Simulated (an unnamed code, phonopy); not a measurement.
# BeSe (F-43m): thermal expansion under pressure, part 4 of 4

Wanted: expansion, heat capacity and stiffness of BeSe along isobars.

unnamed code; DFT RPBE, scalar-relativistic, plane waves, PAW.

So far, principal linear expansion coefficients at 298 K (× 1e-6/K): step 8 (the quasi-harmonic study, pressure 5 GPa) 6.10.

The database entry behind the starting cell differs from later determinations by our own check (about 1.3 % short), so it need not match the best structure at ambient conditions.

## Step 11: Phonons on strained cells, pressure 20 GPa (continued)

Quasi-harmonic; a, b, c are the run's own cell vectors. Expansion, by row:

```
T (K)  a (Å)  b (Å)  c (Å)  alpha (deg)  beta (deg)  gamma (deg)  cell volume (Å³/cell)  alpha_a (1e-6/K)  alpha_b (1e-6/K)  alpha_c (1e-6/K)  alpha_V (1e-6/K)  C_P (J/mol-atom/K)  C_V (J/mol-atom/K)  S (J/mol-atom/K)  B_T (GPa)  B_S (GPa)  Grueneisen  extrapolation  fit error (1e-6/K)
    0  3.469  3.469  3.469           60          60           60                  29.53                 0                 0                 0                 0                   0                   0                 0      139.8      139.8           -              0                   0
   50  3.469  3.469  3.469           60          60           60                  29.53             -0.04             -0.04             -0.04             -0.11               3.477               3.477             1.383      139.8      139.8       -0.04              0                   0
  100  3.469  3.469  3.469           60          60           60                  29.53              0.32              0.32              0.32              0.95               8.311               8.311             5.452      139.7      139.7       0.142              0                   0
  150  3.469  3.469  3.469           60          60           60                  29.53              0.92              0.92              0.92              2.75               11.37               11.37              9.42      139.5      139.5         0.3              0                   0
  200   3.47   3.47   3.47           60          60           60                  29.53              1.66              1.66              1.66              4.99               14.06               14.05             13.07      139.3      139.3        0.44              0                   0
  250   3.47   3.47   3.47           60          60           60                  29.54              2.37              2.37              2.37              7.11               16.34               16.33             16.46        139      139.1       0.538              0                0.01
298.1   3.47   3.47   3.47           60          60           60                  29.55              2.93              2.93              2.93              8.79               18.08               18.05             19.49      138.6      138.9         0.6              0                0.01
  300   3.47   3.47   3.47           60          60           60                  29.55              2.95              2.95              2.95              8.84               18.14               18.11              19.6      138.6      138.8       0.602              0                0.01
  350  3.471  3.471  3.471           60          60           60                  29.57               3.4               3.4               3.4              10.2               19.51               19.47             22.51      138.2      138.6       0.645              0                0.01
  400  3.472  3.472  3.472           60          60           60                  29.59              3.75              3.75              3.75             11.25               20.56                20.5             25.18      137.9      138.3       0.674              0                0.01
  450  3.472  3.472  3.472           60          60           60                   29.6              4.02              4.02              4.02             12.07               21.36               21.28             27.66      137.5        138       0.695              0                0.01
  500  3.473  3.473  3.473           60          60           60                  29.62              4.24              4.24              4.24             12.72               21.98               21.89             29.94      137.1      137.7       0.711              0                0.01
  550  3.474  3.474  3.474           60          60           60                  29.64              4.41              4.41              4.41             13.24               22.48               22.36             32.06      136.7      137.4       0.722              0                0.01
  600  3.475  3.475  3.475           60          60           60                  29.66              4.56              4.56              4.56             13.67               22.87               22.74             34.03      136.3      137.1       0.732              0                0.01
  650  3.475  3.475  3.475           60          60           60                  29.68              4.67              4.67              4.67             14.02               23.19               23.04             35.88      135.9      136.8       0.739              0                0.01
  700  3.476  3.476  3.476           60          60           60                   29.7              4.77              4.77              4.77             14.32               23.46               23.28              37.6      135.4      136.5       0.745              0                0.01
  750  3.477  3.477  3.477           60          60           60                  29.72              4.86              4.86              4.86             14.58               23.68               23.49             39.23        135      136.2        0.75              0                0.01
  800  3.478  3.478  3.478           60          60           60                  29.74              4.93              4.93              4.93              14.8               23.87               23.66             40.77      134.6      135.8       0.755              0                0.01
```

Table of expansion coefficient by temperature; values in 1e-6/K:

```
temperature (K)  volume  principal 1
              0       0            0
             50   -0.11        -0.04
            100    0.95         0.32
            150    2.75         0.92
            200    4.99         1.66
            250    7.11         2.37
            298    8.79         2.93
            300    8.84         2.95
            350    10.2          3.4
            400    11.2         3.75
            450    12.1         4.02
            500    12.7         4.24
            550    13.2         4.41
            600    13.7         4.56
            650    14.0         4.67
            700    14.3         4.77
            750    14.6         4.86
            800    14.8         4.93
```

Changing the pressure (5 → 20 GPa) takes the volume expansion at 298 K from 18.3 to 8.79 × 10⁻⁶/K and B_T from 86.5 to 139 GPa.

## Step 12: Results

| Property | Result |
| --- | --- |
| settings of these figures | RPBE, 487.2 eV, k 8×8×8, q 4×4×4, 5 GPa |
| volume expansion coefficient at 298 K | 18.29 1e-6/K |
| C_P at 298 K | 19.63 J/mol-atom/K |
| entropy at 298 K | 21.31 J/mol-atom/K |
| isothermal bulk modulus at 298 K | 86.51 GPa |
| Grüneisen parameter at 298 K | 0.8250 |
| volume at 298 K | 16.91 Å³/atom |
| principal linear expansion coefficients at 298 K | 6.098, 6.098, 6.098 1e-6/K |

Near room temperature and at 5 GPa BeSe expands by 18.3 × 10⁻⁶/K in volume by RPBE, with C_P = 19.6 J/(mol K) per mole of atoms and B_T = 86.5 GPa. C_P at room temperature is 79 % of the classical 3R an atom, so the stiffest modes are still partly frozen out. Going from 5 to 20 GPa changes the volume expansion at 298 K from 18.3 to 8.79 × 10⁻⁶/K; since α = γC_V/(B V), it follows the bulk modulus (86.5 → 139 GPa) and the Grüneisen parameter (0.83 → 0.60). The interpolation has no quadrupole term, so branches near the zone centre are less sure, since this crystal has sites that are not centres of inversion. The PAW files were made for PBE and are used here under another functional, for which the program regenerates the frozen cores.

Measured cost of this study's runs, whether or not they are used above (unnamed code, RPBE, BeSe, 2 atoms), all on 4 threads of Intel Xeon Platinum 8488C (Sapphire Rapids), shared host:

| run | k-mesh | cutoff | q-mesh | runs | wall time |
| --- | --- | --- | --- | --- | --- |
| SCF | 6×6×6 | 420 eV | – | 1 | 1.4 s |
| cell relaxation | 8×8×8 | 420 eV | – | 5 | 0.83 to 2.5 s each |
| DFPT phonons and thermal expansion (ended with an error) | 8×8×8 | – | – | 1 | 0.03 s |
| DFPT phonons and thermal expansion | 8×8×8 | 487.2 eV | 4×4×4 | 2 | 3.7 to 5.3 min each |

[Logs are printed without paths, hosts, clocks, repeated set-up lines and the standing remarks that a program may print on its own settings, such as how far it seeks lower states.]

[Hosts, paths, dates, database ids (printed as entryN), source tags and the programs' standing remarks are cut or masked in the printed files.]

[A step with changed settings may run another functional than the one named; its input shows which.]
